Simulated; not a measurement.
# Quasiparticle gap of Te2Mo (layers cut from the bulk crystal), part 3 of 3

Wanted: the gap of Te2Mo (layers cut from the bulk crystal) with a many-body correction, and the time that it takes.

PBEsol, then G0W0 on it, plane waves, PAW. Known limits of the many-body steps: finite bands, screening cutoff and k mesh; no spin-orbit coupling in G0W0; screening cutoff under 40 eV in some runs.

So far. Step 3 (The PBEsol band structure): Over mesh and path the gap is 0.533 eV, from k = (0.033, 0.033, 0.000) to k = (0.200, 0.200, 0.000). The least direct gap found is 1.093 eV, at k = (0.333, 0.333, 0.000). Step 4 (G0W0 on the 6×6×1 mesh): Over all 7 irreducible mesh points the G0W0 gap is 0.897 eV, from k = Γ to k = (0.167, 0.167, 0.000). The PBEsol gap of this run on the mesh is 0.674 eV.

In doubt: masses and optical values from hybrid runs of this build are listed as unsure (in some of the runs), which bears on the screening that GW takes from such a start.

**5. Spin-orbit coupling**

This run has two-component orbitals with spin-orbit coupling.

This step: DFT, PBEsol with spin-orbit coupling, plane waves, PAW; PAW set soft_1.

Contents of input.yaml:

```yaml
crystal:
  lattice:
    - [3.4375629515, 0.0, 0.0]
    - [-1.7187814758, 2.9770168431, 0.0]
    - [0.0, 0.0, 57.1]
  atoms:
    - { symbol: Te, position: [0.3333333333, 0.6666666667, 0.3514616188] }
    - { symbol: Mo, position: [0.6666666667, 0.3333333333, 0.3832417998] }
    - { symbol: Te, position: [0.3333333333, 0.6666666667, 0.415090619] }
    - { symbol: Te, position: [0.6666666667, 0.3333333333, 0.4682266718] }
    - { symbol: Mo, position: [0.3333333333, 0.6666666667, 0.5] }
    - { symbol: Te, position: [0.6666666667, 0.3333333333, 0.5317733282] }
    - { symbol: Te, position: [0.3333333333, 0.6666666667, 0.584909381] }
    - { symbol: Mo, position: [0.6666666667, 0.3333333333, 0.6167582002] }
    - { symbol: Te, position: [0.3333333333, 0.6666666667, 0.6485383812] }
  periodic: [true, true, false]
kpoints:
  mp_grid: { grid: [6, 6, 1] }
  band_path:
    path:
      - [0.0, 0.0, 0.0]
      - [0.5, 0.0, 0.0]
      - [0.3333333333, 0.3333333333, 0.0]
      - [0.0333333333, 0.0333333333, 0.0]
      - [0.2, 0.2, 0.0]
    npoints: 1
hamiltonian:
  xc: pbesol
  pseudopotentials: { kind: paw_fr, paw: { folder: soft_1 }, xc_functional: pbe }
scf:
  occupations: { method: fermi_dirac, width: 0.02 }
  n_extra_bands: 14
magnetization:
  noncollinear: true
  spin_orbit: true
output:
  eigenvalues: true
  forces: true
  stress: true
  write_density: true
  write_potential: true
  elf: true
  volumetric_format: npy
```

Started as:

```bash
$ dft run input.yaml --threads 2 --pin off --max-ram 73728MiB --backend cuda --events-out ev --progress --plain --runs-dir out --devices 1 --max-vram 13GiB
```

Numbers of over 12 decimals in the logs are rounded to 6 here.

What it wrote:

```text
[...]
GPUs: using 1 of 1 available (devices: 1).
[...]
non-collinear run that drives no moment, with spin-orbit: no starting moment large enough to seed its density (crystal.atoms[].spin), no starting occupations that ask for one, no magnetisation constraint and no magnetic field, so the semilocal B_xc is pinned to zero
[...]
GPU FFT provider: cuFFT
GPU libraries: cuBLAS 13.8.2, cuFFT 12.4.0, cuSOLVER 12.3.4
Crystal: 9 atoms, lattice volume = 584.343 Å³
Basis set: ecut = 420 eV, 11351 PW (Γ), exchange–correlation on 48×48×768 points (8 copies of the dense FFT grid, shifted against one another)
Bands: 152, of which v1, the nominal top of the filled ones, is band 138 counted from 1 (137 counted from 0)
Symmetry: 12 space group operations + 12 with time reversal
[...]
k-points: 7 of 36 (time reversal used)
Projection manifold: j_resolved (fully-relativistic pseudo-atomic orbitals)
[...]
GPU buffer pool allocated for 221184 grid points (all kernels)
[...]
SCF iter   1: F=—  HF=-56125.889157 eV  |F-HF|=—  |Δ(HF+E_count)|=         —  Δρ=3.01e-2  dr2=6.97e0  dr2_m=0.00e0 (ungated)  ethr=3.10e-3  |M|=0.00e0 ∫|m|=0.00e0 μB  |m|>n=0.0e0 m-floor=0.0e0 τ_xc=0.0e0  β_m=0.30  ⟨swp⟩=12.1  Hψ=7330  notcnv=0
[...]
spin=Noncollinear: Resta preconditioning applied to the charge; magnetization (m_x, m_y, m_z) channels mix plain (no charge-response kernel on spin).
[...]
site 6: m = (+0.0000, +0.0000, +0.0000) μB, |m| = 0.0000 μB  (R = 1.11 Å)
  site 7: m = (+0.0000, +0.0000, +0.0000) μB, |m| = 0.0000 μB  (R = 1.11 Å)
  site 8: m = (+0.0000, +0.0000, +0.0000) μB, |m| = 0.0000 μB  (R = 1.11 Å)
Free energy (F): -56123.808519 eV
[...]
Internal energy: -56123.808519 eV  (E = F + TS)
E sigma→0 (E₀):  -56123.808519 eV
Fermi energy:    -4.232501 eV
[...]
--- Forces (eV/Å), atoms counted from 1 ---
  atom   1  Te     0.00000000     0.00000000    -0.13184619
  atom   2  Mo    -0.00000000    -0.00000000    -0.08835792
  atom   3  Te     0.00000000     0.00000000    -0.03399003
  atom   4  Te    -0.00000000    -0.00000000    -0.00184043
  atom   5  Mo     0.00000000     0.00000000     0.00000000
  atom   6  Te    -0.00000000    -0.00000000     0.00184043
  atom   7  Te     0.00000000     0.00000000     0.03399003
  atom   8  Mo    -0.00000000    -0.00000000     0.08835792
  atom   9  Te     0.00000000     0.00000000     0.13184619
  max |Σ_I F_I| component: 1.73e-17 eV/Å
--- 2D stress c σ (N/m, compression-positive) ---
        7.396150       0.000000       0.000000
        0.000000       7.396150       0.000000
        0.000000       0.000000       0.000000
  P = ½ c Tr σ = 7.3962 N/m
--- Band table (eV; the first three rows and the last of 7) ---
  k-point 0: bands = [... 134 lower, -4.5881, -4.5881, -4.5516, -4.5516, -1.9576 (-1.9575°), -1.9576 (-1.9575°), -1.8878 (-1.8878°), -1.8878 (-1.8878°), ... 10 higher]
  k-point 1: bands = [... 134 lower, -5.0794, -5.0794, -4.9391, -4.9391, -2.7959, -2.7959, -2.7221, -2.7221, ... 10 higher]
  k-point 2: bands = [... 134 lower, -5.3248, -5.3248, -5.2492, -5.2492, -3.4931, -3.4931, -3.3050, -3.3050, ... 10 higher]
  k-point 6: bands = [... 134 lower, -5.0254, -4.8275, -4.7481, -4.7069, -3.6889, -3.6772, -3.5581, -3.5577, ... 10 higher]
  ° read free of the cell's end (the report's vacuum.weakly_bound_levels)
[key lines of the parts left out:]
SCF converged after 13 iterations
Magnetization: |M| = 0.0000 μB,  M = (+0.0000, +0.0000, +0.0000) μB
```

It took 9.8 s on 1 × NVIDIA H100 80GB HBM3 (shared by 6 runs) with 2 threads of AMD EPYC 7R13 (Zen 3), shared host; peak memory 1.8 GiB; 12 s of CPU time.

This step gave:

| Item | Value |
| --- | --- |
| gap | 0.5487 eV |
| valence top at | Γ |
| conduction bottom at | k = (0.200, 0.200, 0.000) |
| least direct gap | 1.018 eV |
| cell height | 57.10 Å |
| thickness between outer atoms | 16.96 Å |
| ionisation potential (top face) | 4.551 eV |
| electron affinity (top face) | 4.003 eV |

Over mesh and listed points the gap is 0.549 eV, from k = Γ to k = (0.200, 0.200, 0.000). The least direct gap found is 1.018 eV, at k = (0.333, 0.333, 0.000). PBEsol+SOC against PBEsol: 0.549 − 0.533 = +0.016 eV. Mesh, set of files and cutoff are the same, but the valence top lies at another k point, so this need not be the shift of one pair of states. The spin-orbit run sees mesh and listed points alone, so its gap is an upper bound: the coupling can move an edge off these points, the more so as this crystal has no centre of inversion, and the change over the zone, its sign included where it is small, is not known. The program's warnings for this run: xc potential rough in thin density.

**6. Side by side**

Each gap is the least one over the points named; times are wall times on shared hosts, not benchmarks. A G0W0 time includes the run's own self-consistent start. Runs with listed points see these and the mesh alone, so an edge that moves elsewhere is missed. Rows marked * are further runs, not shown as steps, whose inputs differ from the G0W0 step on the same start in the columns given; solver thresholds can differ too.

```
       level   mesh       files, cutoff  bands summed, screening                         points  gap (eV)            valence top      conduction bottom  least direct gap (eV)   time
      PBEsol  6×6×1  soft_1 PAW, 420 eV                        -                  mesh and path     0.533  (0.033, 0.033, 0.000)  (0.200, 0.200, 0.000)                  1.093    8 s
  PBEsol+SOC  6×6×1  soft_1 PAW, 420 eV                        -         mesh and listed points     0.549                      Γ  (0.200, 0.200, 0.000)                  1.018  9.8 s
G0W0@PBEsol*  6×6×1  soft_1 PAW, 420 eV               379, 38 eV  all 7 irreducible mesh points     0.832                      Γ  (0.167, 0.167, 0.000)                  1.192   32 s
 G0W0@PBEsol  6×6×1  soft_1 PAW, 420 eV               846, 70 eV  all 7 irreducible mesh points     0.897                      Γ  (0.167, 0.167, 0.000)                  1.243   47 s
```

**7. Summary of results**

```
PBEsol gap over mesh and path                      : 0.533 eV, from k = (0.033, 0.033, 0.000) to k = (0.200, 0.200, 0.000)
G0W0@PBEsol gap over all 7 irreducible mesh points : 0.897 eV, from k = Γ to k = (0.167, 0.167, 0.000)
PBEsol+SOC gap over mesh and listed points         : 0.549 eV
GW settings                                        : 6×6×1 mesh, 777 empty bands, screening to 70 eV, PAW set soft_1 files
known limits                                       : finite bands, screening cutoff and k mesh; no spin-orbit coupling in G0W0; screening cutoff under 40 eV in some runs
```

What this shows: Over all 7 irreducible mesh points the G0W0 gap is 0.897 eV, from k = Γ to k = (0.167, 0.167, 0.000). The PBEsol gap of this run on the mesh is 0.674 eV. The two states that bound the G0W0 gap lie that far apart at the start, so the correction of the gap is 0.897 − 0.674 = +0.223 eV. The valence state moves by −4.342 − (−4.579) = +0.237 eV and the conduction state by −3.445 − (−3.905) = +0.460 eV, on the run's own scale; with 379 bands the edge states move by +0.619 and +0.777 eV, so the split between the edges depends on the bands and cutoff. Over mesh and path, PBEsol puts the valence top at k = (0.033, 0.033, 0.000) and conduction bottom at k = (0.200, 0.200, 0.000), where no G0W0 correction was computed. The G0W0 gap over the whole zone is therefore not known from this run; at its settings it can only be equal to or under the 0.897 eV found, and no correction is carried over from another point. For the start itself the gap is 0.533 eV over mesh and path and 0.674 eV on the mesh of the G0W0 run. From 379 bands and 38 eV to 846 bands and 70 eV the gap moves by 0.897 − 0.832 = +0.065 eV; bands and screening cutoff rise together, so their parts are not told apart. Two runs can't test a law of convergence, so the limit is not known. G0W0 on other starts in this series, not shown as steps and not all at these settings: 1.018 eV on HSE06 (6×6×1, soft_1 PAW, 430 bands, 42 eV). PBEsol+SOC against PBEsol: 0.549 − 0.533 = +0.016 eV. Mesh, set of files and cutoff are the same, but the valence top lies at another k point, so this need not be the shift of one pair of states. The spin-orbit run sees mesh and listed points alone, so its gap is an upper bound: the coupling can move an edge off these points, the more so as this crystal has no centre of inversion, and the change over the zone, its sign included where it is small, is not known. What spin-orbit coupling does to the G0W0 levels was not computed, so no sum with the G0W0 gap is formed. The G0W0 runs are scalar-relativistic. No pair of G0W0 runs that differ in the mesh alone is shown (6×6×1 is a supercell whose nearest images lie 21 Å apart), so the error from the mesh is not known here. G0W0 is shown with one set of atomic data (soft_1 PAW), so the error from the files is not known here. A screening cutoff under 40 eV is crude: G0W0@PBEsol with 379 bands at 38 eV.

[Paths, hosts, dates, memory and timing lines, banners, echoed tables and standing remarks are left out of the program output.]

[Logs are printed without paths, hosts, clocks, repeated set-up lines and the standing remarks that a program may print on its own settings, such as how far it seeks lower states.]

[Runs of the session that timed out or met a known fault of the program may be left out.]

[Cells called generated may have been cut or substituted from an entry of the Crystallography Open Database or the Materials Project.]

[Hosts, paths, dates, database ids (printed as entryN), source tags and the programs' standing remarks are cut or masked in the printed files.]
